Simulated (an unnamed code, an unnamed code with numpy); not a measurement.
# GaAs: the band gap under zero-point and thermal motion, part 4 of 5

Aim: by how much do lattice vibrations shift the gap of GaAs at 0 K and on heating? The cell was relaxed beforehand at this level; its volume lies 2.7 % under that of the starting entry.

unnamed code; DFT LDA, scalar-relativistic, plane waves, PAW.

So far. Step 8 (Displaced supercell, sign -1): The run ends at a pressure of 0.13 GPa. Step 11 (The crystal at rest, 54 atoms): The run ends at a pressure of -0.04 GPa.

## (13) Phonons, q mesh 4×4×4

This step: DFT LDA, scalar-relativistic, plane waves, PAW (unnamed code).

System of this step: GaAs. The structure is cubic, space group F-43m (No. 216). The conventional cell has a = 5.603 Å, b = 5.603 Å, c = 5.603 Å, α = 90.00°, β = 90.00°, γ = 90.00°. Nearest to Ga lie 4 As at 2.43 Å. As has 4 Ga at 2.43 Å nearest. Farther neighbours are not listed.

The input, input.yaml:

```yaml
crystal:
  lattice:
    - [0.0, 2.8015756274, 2.8015756274]
    - [2.8015756274, 0.0, 2.8015756274]
    - [2.8015756274, 2.8015756274, 0.0]
  atoms:
    - { symbol: Ga, position: [0.0, 0.0, 0.0] }
    - { symbol: As, position: [0.75, 0.75, 0.75] }
kpoints:
  mp_grid: { grid: [12, 12, 12] }
hamiltonian:
  xc: lda
scf:
  occupations: { method: fixed }
output:
  eigenvalues: true
phonons:
  method: dfpt
  qmesh: [4, 4, 4]
  temperatures: { t_max: 1000, t_step: 50 }
  qpath:
    path:
      - [[0.0, 0.0, 0.0], [0.5, 0.0, 0.5], [0.5, 0.25, 0.75], [0.375, 0.375, 0.75], [0.0, 0.0, 0.0], [0.5, 0.5, 0.5], [0.625, 0.25, 0.625], [0.5, 0.25, 0.75], [0.5, 0.5, 0.5], [0.375, 0.375, 0.75]]
      - [[0.625, 0.25, 0.625], [0.5, 0.0, 0.5]]
    npoints: 10
```

The run is started by

```console
$ dft run input.yaml --threads 16 --pin off --max-ram 61440MiB --backend cuda --events-out ev --progress --plain --runs-dir out
```

Numbers of over 12 decimals in the logs are rounded to 6 here.

The program printed:

```text
[...]
Crystal: 2 atoms, lattice volume = 43.978 Å³
Basis set: ecut = 420 eV, 869 PW (Γ), exchange–correlation on 54×54×54 points (8 copies of the dense FFT grid, shifted against one another)
Bands: 18, of which v1, the nominal top of the filled ones, is band 14 counted from 1 (13 counted from 0)
Symmetry: 24 space group operations
k-points: 72 of 1728 (time reversal used)
[...]
ω (cm⁻¹)  modes    IR ((D/Å)²/amu)
[...]
optical modes at Γ + LO–TO along q̂ = [0.0000, 1.0000, 0.0000]:
      ω (cm⁻¹)  modes    IR ((D/Å)²/amu)
        268.71      2             5.4298
        285.67      1             2.7149
  optical modes at Γ + LO–TO along q̂ = [0.0000, 0.0000, 1.0000]:
      ω (cm⁻¹)  modes    IR ((D/Å)²/amu)
        268.71      2             5.4298
        285.67      1             2.7149
--- Phonons (arbitrary-q DFPT): 8 irreducible q on the 4×4×4 mesh ---
[...]
interpolated dispersion: 103 rows × 6 modes
[...]
[key lines of the parts left out:]
SCF converged after 9 iterations
```

Run time: 14 s. Hardware: 1 × NVIDIA GB200 with 16 threads of Arm Neoverse V2, shared host; peak memory 2.6 GiB; 65 s of CPU time.

## (14) The crystal at rest, 128 atoms

System of this step: GaAs. The cell holds 128 atoms: 64 Ga and 64 As. Cell: a = 15.848 Å, b = 15.848 Å, c = 15.848 Å, α = 60.0°, β = 60.0°, γ = 60.0°. It derives from GaAs, repeated 4×4×4.

The input, input.yaml:

```yaml
crystal:
  lattice:
    - [0.0, 11.2063025096, 11.2063025096]
    - [11.2063025096, 0.0, 11.2063025096]
    - [11.2063025096, 11.2063025096, 0.0]
  atoms:
    - { symbol: Ga, position: [0.0, 0.0, 0.0] }
    - { symbol: Ga, position: [0.25, 0.0, 0.0] }
    - { symbol: Ga, position: [0.5, 0.0, 0.0] }
    - { symbol: Ga, position: [0.75, 0.0, 0.0] }
    - { symbol: Ga, position: [0.0, 0.25, 0.0] }
    - { symbol: Ga, position: [0.25, 0.25, 0.0] }
    - { symbol: Ga, position: [0.5, 0.25, 0.0] }
    - { symbol: Ga, position: [0.75, 0.25, 0.0] }
    - { symbol: Ga, position: [0.0, 0.5, 0.0] }
    - { symbol: Ga, position: [0.25, 0.5, 0.0] }
    - { symbol: Ga, position: [0.5, 0.5, 0.0] }
    - { symbol: Ga, position: [0.75, 0.5, 0.0] }
    - { symbol: Ga, position: [0.0, 0.75, 0.0] }
    - { symbol: Ga, position: [0.25, 0.75, 0.0] }
    - { symbol: Ga, position: [0.5, 0.75, 0.0] }
    - { symbol: Ga, position: [0.75, 0.75, 0.0] }
    - { symbol: Ga, position: [0.0, 0.0, 0.25] }
    - { symbol: Ga, position: [0.25, 0.0, 0.25] }
    - { symbol: Ga, position: [0.5, 0.0, 0.25] }
    - { symbol: Ga, position: [0.75, 0.0, 0.25] }
    - { symbol: Ga, position: [0.0, 0.25, 0.25] }
    - { symbol: Ga, position: [0.25, 0.25, 0.25] }
    - { symbol: Ga, position: [0.5, 0.25, 0.25] }
    - { symbol: Ga, position: [0.75, 0.25, 0.25] }
    - { symbol: Ga, position: [0.0, 0.5, 0.25] }
    - { symbol: Ga, position: [0.25, 0.5, 0.25] }
    - { symbol: Ga, position: [0.5, 0.5, 0.25] }
    - { symbol: Ga, position: [0.75, 0.5, 0.25] }
    - { symbol: Ga, position: [0.0, 0.75, 0.25] }
    - { symbol: Ga, position: [0.25, 0.75, 0.25] }
[... 92 atom lines left out ...]
    - { symbol: As, position: [0.6875, 0.6875, 0.9375] }
    - { symbol: As, position: [0.9375, 0.6875, 0.9375] }
    - { symbol: As, position: [0.1875, 0.9375, 0.9375] }
    - { symbol: As, position: [0.4375, 0.9375, 0.9375] }
    - { symbol: As, position: [0.6875, 0.9375, 0.9375] }
    - { symbol: As, position: [0.9375, 0.9375, 0.9375] }
kpoints:
  mp_grid: { grid: [2, 2, 2] }
hamiltonian:
  xc: lda
scf:
  occupations: { method: gaussian, width: 0.01 }
  n_extra_bands: 32
output:
  stress: true
  eigenvalues: true
  eigenstates: { kpoints: [[0.0, 0.0, 0.0], [0.0, 0.0, 0.0]] }
```

The program printed:

```text
[...]
Crystal: 128 atoms, lattice volume = 2814.602 Å³
Basis set: ecut = 420 eV, 55009 PW (Γ)
Bands: 928, of which v1, the nominal top of the filled ones, is band 896 counted from 1 (895 counted from 0)
Symmetry: 1536 space group operations
[...]
k-points: 3 of 8
[...]
SCF iter   1: F=—  HF=-542802.914901 eV  |F-HF|=—  |Δ(HF+E_count)|=         —  Δρ=5.18e-3  dr2=4.53e-1  ethr=1.77e-3  ⟨swp⟩=6.0  Hψ=10002  notcnv=0  defer=13
[...]
SCF iter   8: F=-542802.707217 eV  HF=-542802.707217 eV  |F-HF|=3.73e-9  |Δ(HF+E_count)|=   8.44e-7  Δρ=2.07e-6  dr2=8.47e-8  ethr=5.58e-12  ⟨swp⟩=7.7  Hψ=13129  notcnv=0
SCF 1 converged in 8 iterations: F = -542802.707217 eV  dr2 = 8.47e-8
[...]
SCF converged after 8 iterations
Free energy (F): -542802.707217 eV
[...]
Internal energy: -542802.707217 eV  (E = F + TS)
E sigma→0 (E₀):  -542802.707217 eV
Fermi energy:    8.485252 eV
[...]
```

Elapsed: 7.5 s, on 1 × NVIDIA GB200 with 16 threads; peak memory 1.9 GiB; 15 s of CPU time.

From the run's Fermi level; bands 1 to 896 are filled. Levels at the listed points:

```csv
k1,k2,k3,band 894 (eV),band 895 (eV),band 896 (eV),band 897 (eV),band 898 (eV),band 899 (eV)
0,0,0,-0.2431,-0.2431,-0.2431,0.2429,0.6789,0.6789
0,0,0,-0.2431,-0.2431,-0.2431,0.2429,0.6789,0.6789
```

The run ends at a pressure of -0.02 GPa.

## (15) The gap's renormalisation, supercell 4×4×4, supercell k mesh 2×2×2

This step: DFT LDA, scalar-relativistic, plane waves, PAW (unnamed code with numpy post-processing).

## (16) Another volume, V/V0 0.985

A slightly different volume, for the modes' and the gap's change with it.

This step: DFT LDA, scalar-relativistic, plane waves, PAW (unnamed code).

System of this step: GaAs. Symmetry: F-43m, No. 216, cubic system. The conventional cell has a = 5.575 Å, b = 5.575 Å, c = 5.575 Å, α = 90.00°, β = 90.00°, γ = 90.00°. Nearest to Ga lie 4 As at 2.41 Å. Nearest to As lie 4 Ga at 2.41 Å. Farther neighbours are not listed.

The input, input.yaml:

```yaml
crystal:
  lattice:
    - [0.0, 2.7874971204, 2.7874971204]
    - [2.7874971204, 0.0, 2.7874971204]
    - [2.7874971204, 2.7874971204, 0.0]
  atoms:
    - { symbol: Ga, position: [0.0, 0.0, 0.0] }
    - { symbol: As, position: [0.75, 0.75, 0.75] }
kpoints:
  mp_grid: { grid: [12, 12, 12] }
hamiltonian:
  xc: lda
scf:
  occupations: { method: fixed }
output:
  forces: true
  stress: true
  eigenvalues: true
```

The program printed:

```text
[...]
GPU FFT provider: cuFFT
GPU libraries: cuBLAS 13.8.1, cuFFT 12.4.0, cuSOLVER 12.3.2
[...]
Crystal: 2 atoms, lattice volume = 43.318 Å³
Basis set: ecut = 420 eV, 869 PW (Γ)
Bands: 18, of which v1, the nominal top of the filled ones, is band 14 counted from 1 (13 counted from 0)
Symmetry: 24 space group operations
[...]
k-points: 72 of 1728 (time reversal used)
[...]
GPU buffer pool allocated for 19683 grid points (all kernels)
[...]
SCF iter   1: F=—  HF=-8481.298066 eV  |F-HF|=—  |Δ(HF+E_count)|=         —  Δρ=5.25e-3  dr2=7.35e-3  ethr=1.77e-3  ⟨swp⟩=4.6  Hψ=5684  notcnv=0  defer=117
[...]
SCF iter   6: F=-8481.295182 eV  HF=-8481.295182 eV  |F-HF|=1.29e-8  |Δ(HF+E_count)|=   2.04e-8  Δρ=5.88e-6  dr2=8.81e-9  ethr=3.24e-10  ⟨swp⟩=4.8  Hψ=6387  notcnv=0
SCF 1 converged in 6 iterations: F = -8481.295182 eV  dr2 = 8.81e-9
[...]
SCF converged after 6 iterations
Free energy (F): -8481.295182 eV
[...]
Internal energy: -8481.295182 eV  (E = F + TS)
E sigma→0 (E₀):  -8481.295182 eV
Fermi energy:    8.452319 eV
[...]
--- Stress (GPa, compression-positive) ---
        1.166608      -0.000000      -0.000000
       -0.000000       1.166608       0.000000
       -0.000000       0.000000       1.166608
  P = ⅓ Tr σ = 1.1666 GPa (11.666 kbar)
--- Band table (eV; the first three rows and the last of 72) ---
  k-point 0: bands = [... 10 lower, -4.6394, 8.4523, 8.4523, 8.4523, 9.0548, 12.1513, 12.1513, 12.1513]
  k-point 1: bands = [... 10 lower, -4.5524, 7.2172, 8.3300, 8.3300, 9.8815, 12.3165, 12.3301, 12.3301]
  k-point 2: bands = [... 10 lower, -4.2992, 5.6579, 8.0449, 8.0449, 10.1109, 12.7260, 12.7260, 13.1633]
  k-point 71: bands = [... 10 lower, -1.8918, 1.5845, 4.6955, 4.8863, 13.1146, 13.1856, 13.8904, 14.4282]
```

The job ended after 1.7 s (1 × NVIDIA GB200 with 16 threads; peak memory 1 GiB).

Numbers from this step:

* free energy: -8481.2952 eV
* pressure: 1.167 GPa
* energy per atom: -4240.6476 eV
* volume per atom: 21.66 Å³
* gap on the ground-state mesh: 0.6025 eV
* direct gap on the ground-state mesh: 0.6025 eV

At this level the gap is 0.60 eV on the k-mesh of the self-consistent run, which can miss the band edges.

## (17) Band edges at this volume, V/V0 0.985

input.yaml, the sections that differ from step 16:

```yaml
scf:
  occupations: { method: gaussian, width: 0.01 }
  n_extra_bands: 8
output:
  eigenvalues: true
  eigenstates: { kpoints: [[0.0, 0.0, 0.0], [0.0, 0.0, 0.0]] }
checkpoint:
  read: start.run
  write: ck
  compress: false
  write_wavefunctions: false
  write_every: 100000
# crystal, kpoints, hamiltonian: as in step 16
```

The program printed:

```text
[...]
GPU FFT provider: cuFFT
GPU libraries: cuBLAS 13.8.1, cuFFT 12.4.0, cuSOLVER 12.3.2
[...]
Crystal: 2 atoms, lattice volume = 43.318 Å³
Basis set: ecut = 420 eV, 869 PW (Γ)
Bands: 22, of which v1, the nominal top of the filled ones, is band 14 counted from 1 (13 counted from 0)
Symmetry: 24 space group operations
[...]
k-points: 72 of 1728 (time reversal used)
[...]
Stability of the state it starts from, as read at its close in the unpolarized treatment: not read negative (Ritz values of 1 − χ₀K, real part plus size of imaginary part, from 1.0 to 1.5, by its mixing steps under the symmetry group of the SCF that read it)
[...]
GPU buffer pool allocated for 19683 grid points (all kernels)
[...]
SCF iter   3: F=-8481.295182 eV  HF=-8481.295182 eV  |F-HF|=9.09e-12  |Δ(HF+E_count)|=  5.35e-10  Δρ=1.31e-6  dr2=3.88e-10  ethr=5.64e-12  ⟨swp⟩=1.3  Hψ=4141  notcnv=0
SCF 1 converged in 3 iterations: F = -8481.295182 eV  dr2 = 3.88e-10
[...]
SCF converged after 3 iterations
Free energy (F): -8481.295182 eV
[...]
Internal energy: -8481.295182 eV  (E = F + TS)
E sigma→0 (E₀):  -8481.295182 eV
Fermi energy:    8.753609 eV
[...]
--- Band table (eV; the first three rows and the last of 72) ---
  k-point 0: bands = [... 10 lower, -4.6395, 8.4523, 8.4523, 8.4523, 9.0548, 12.1513, 12.1513, 12.1513, ... 4 higher]
  k-point 1: bands = [... 10 lower, -4.5525, 7.2172, 8.3300, 8.3300, 9.8815, 12.3164, 12.3300, 12.3300, ... 4 higher]
  k-point 2: bands = [... 10 lower, -4.2993, 5.6578, 8.0449, 8.0449, 10.1109, 12.7260, 12.7260, 13.1633, ... 4 higher]
  k-point 71: bands = [... 10 lower, -1.8919, 1.5844, 4.6955, 4.8863, 13.1146, 13.1856, 13.8904, 14.4281, ... 4 higher]
```

Run time: 2.2 s. Hardware: 1 × NVIDIA GB200 with 16 threads; peak memory 1 GiB; 2.4 s of CPU time.

From the run's Fermi level; bands 1 to 14 are filled. Levels at the listed points:

```csv
k1,k2,k3,band 12 (eV),band 13 (eV),band 14 (eV),band 15 (eV),band 16 (eV),band 17 (eV)
0,0,0,-0.3013,-0.3013,-0.3013,0.3011,3.398,3.398
0,0,0,-0.3013,-0.3013,-0.3013,0.3011,3.398,3.398
```

## (18) Phonons, q mesh 4×4×4, V/V0 0.985

input.yaml, the sections that differ from step 17:

```yaml
scf:
  occupations: { method: fixed }
output:
  eigenvalues: true
phonons:
  method: dfpt
  qmesh: [4, 4, 4]
  temperatures: { t_max: 1000, t_step: 50 }
  qpath:
    path:
      - [[0.0, 0.0, 0.0], [0.5, 0.0, 0.5], [0.5, 0.25, 0.75], [0.375, 0.375, 0.75], [0.0, 0.0, 0.0], [0.5, 0.5, 0.5], [0.625, 0.25, 0.625], [0.5, 0.25, 0.75], [0.5, 0.5, 0.5], [0.375, 0.375, 0.75]]
      - [[0.625, 0.25, 0.625], [0.5, 0.0, 0.5]]
    npoints: 10
# crystal, kpoints, hamiltonian: as in step 17
# checkpoint: removed
```

The program printed:

```text
[...]
Crystal: 2 atoms, lattice volume = 43.318 Å³
Basis set: ecut = 420 eV, 869 PW (Γ), exchange–correlation on 54×54×54 points (8 copies of the dense FFT grid, shifted against one another)
Bands: 18, of which v1, the nominal top of the filled ones, is band 14 counted from 1 (13 counted from 0)
Symmetry: 24 space group operations
k-points: 72 of 1728 (time reversal used)
[...]
ω (cm⁻¹)  modes    IR ((D/Å)²/amu)
[...]
optical modes at Γ + LO–TO along q̂ = [0.0000, 1.0000, 0.0000]:
      ω (cm⁻¹)  modes    IR ((D/Å)²/amu)
        273.71      2             5.2796
        290.68      1             2.6398
  optical modes at Γ + LO–TO along q̂ = [0.0000, 0.0000, 1.0000]:
      ω (cm⁻¹)  modes    IR ((D/Å)²/amu)
        273.71      2             5.2796
        290.68      1             2.6398
--- Phonons (arbitrary-q DFPT): 8 irreducible q on the 4×4×4 mesh ---
[...]
interpolated dispersion: 103 rows × 6 modes
[...]
[key lines of the parts left out:]
SCF converged after 9 iterations
```

Run time: 10 s. Hardware: 1 × NVIDIA GB200 with 16 threads; peak memory 2.5 GiB; 64 s of CPU time.

LO-TO term included. The phonon branches at the labelled points (cm⁻¹):

```csv
point,branch 1,branch 2,branch 3,branch 4,branch 5,branch 6
Γ,0,0,0,274,274,291
halfway,68,68,134,262,262,280
X,74,74,225,240,260,260
halfway,85,90,213,224,261,267
W,96,108,201,207,261,272
halfway,89,104,202,214,260,272
K,80,102,204,218,259,273
halfway,58,88,135,260,266,274
Γ,0,0,0,274,274,291
halfway,50,50,131,268,268,277
L,58,58,208,243,267,267
halfway,70,93,190,232,263,273
U,80,102,204,218,259,273
halfway,89,104,202,214,260,272
W,96,108,201,207,261,272
halfway,78,96,188,229,263,273
L,58,58,208,243,267,267
halfway,70,93,190,232,263,273
K,80,102,204,218,259,273
jump to U,80,102,204,218,259,273
halfway,76,85,218,232,260,265
X,74,74,225,240,260,260
```

The phonon branches as a text plot (rows in cm⁻¹):

```
    285 |*****                 *******
    273 |***  **    *******************************************
    260 |   ******************         **  ************* ********
    248 |       *           *            *              *
    236 |        **        *              ***         ** ***   **
    224 |        ****    **                  ***    **      *** *
    212 |       *  ******                 *     ****    *     **
    200 |            *****               * *   ****   ** **  *
    188 |                 *             *   ***    ***     **
    176 |      *                       *
    164 |                  *
    151 |     *             *
    139 |    *               *
    127 |                             *
    115 |   *                 *
    103 |            ********        *       ********       **
     91 |          *****     * *            *   ******    **  **
     79 |  *   *****    ****  *     *      * ***     **     *****
     67 |    **             *   *          **         ** ***
     55 | * *                ***      *****             **
     42 |  *                   **    *
     30 |**                     ** **
     18 |*                       * *
      6 |                         *
         Γ       X    W  K        Γ      L     U  W     L   K|U X
```

On this path the spectrum ends at 291 cm⁻¹ (at Γ). No branch goes imaginary on this path.

## (19) Another volume, V/V0 1.015

A slightly different volume, for the modes' and the gap's change with it.

The cell differs from the one that the last finished run ended in (a 3.942 → 3.982 Å, b 3.942 → 3.982 Å, c 3.942 → 3.982 Å).

input.yaml, the sections that differ from step 18:

```yaml
crystal:
  lattice:
    - [0.0, 2.8155140441, 2.8155140441]
    - [2.8155140441, 0.0, 2.8155140441]
    - [2.8155140441, 2.8155140441, 0.0]
  atoms:
    - { symbol: Ga, position: [0.0, 0.0, 0.0] }
    - { symbol: As, position: [0.75, 0.75, 0.75] }
output:
  forces: true
  stress: true
  eigenvalues: true
# kpoints, hamiltonian, scf: as in step 18
# phonons: removed
```

The program printed:

```text
[...]
GPU FFT provider: cuFFT
GPU libraries: cuBLAS 13.8.1, cuFFT 12.4.0, cuSOLVER 12.3.2
[...]
Crystal: 2 atoms, lattice volume = 44.638 Å³
Basis set: ecut = 420 eV, 893 PW (Γ)
Bands: 18, of which v1, the nominal top of the filled ones, is band 14 counted from 1 (13 counted from 0)
Symmetry: 24 space group operations
[...]
--- Band table (eV; the first three rows and the last of 72) ---
  k-point 0: bands = [... 10 lower, -4.8360, 8.0335, 8.0335, 8.0335, 8.4084, 11.7251, 11.7251, 11.7251]
  k-point 1: bands = [... 10 lower, -4.7529, 6.7607, 7.9171, 7.9171, 9.3004, 11.8685, 11.8967, 11.8967]
  k-point 2: bands = [... 10 lower, -4.5109, 5.2494, 7.6444, 7.6444, 9.5683, 12.2795, 12.2795, 12.6453]
  k-point 71: bands = [... 10 lower, -2.2323, 1.2963, 4.4220, 4.6125, 12.6252, 12.6782, 13.3735, 13.9954]
[key lines of the parts left out:]
SCF converged after 6 iterations
Free energy (F): -8481.295344 eV
Fermi energy:    8.033504 eV
P = ⅓ Tr σ = -1.0650 GPa (-10.650 kbar)
```

Elapsed: 1.2 s, on 1 × NVIDIA GB200 with 16 threads; peak memory 1.1 GiB.

This step gave:

```yaml
free_energy: -8481.2953 eV
pressure: -1.065 GPa
energy_per_atom: -4240.6477 eV
volume_per_atom: 22.32 Å³
gap_on_the_ground_state_mesh: 0.3749 eV
direct_gap_on_the_ground_state_mesh: 0.3749 eV
```

Between step 16 and this run (V/V0 1.015) the value for the gap on the ground-state mesh moves from 0.602 eV to 0.375 eV.

(Part 4 of 5 ends here.)

[Launcher and loader lines and one remark on files are left out of these logs.]

[Logs are printed without paths, hosts, clocks, repeated set-up lines and the standing remarks that a program may print on its own settings, such as how far it seeks lower states.]

[Hosts, paths, dates, database ids (printed as entryN), source tags and the programs' standing remarks are cut or masked in the printed files.]
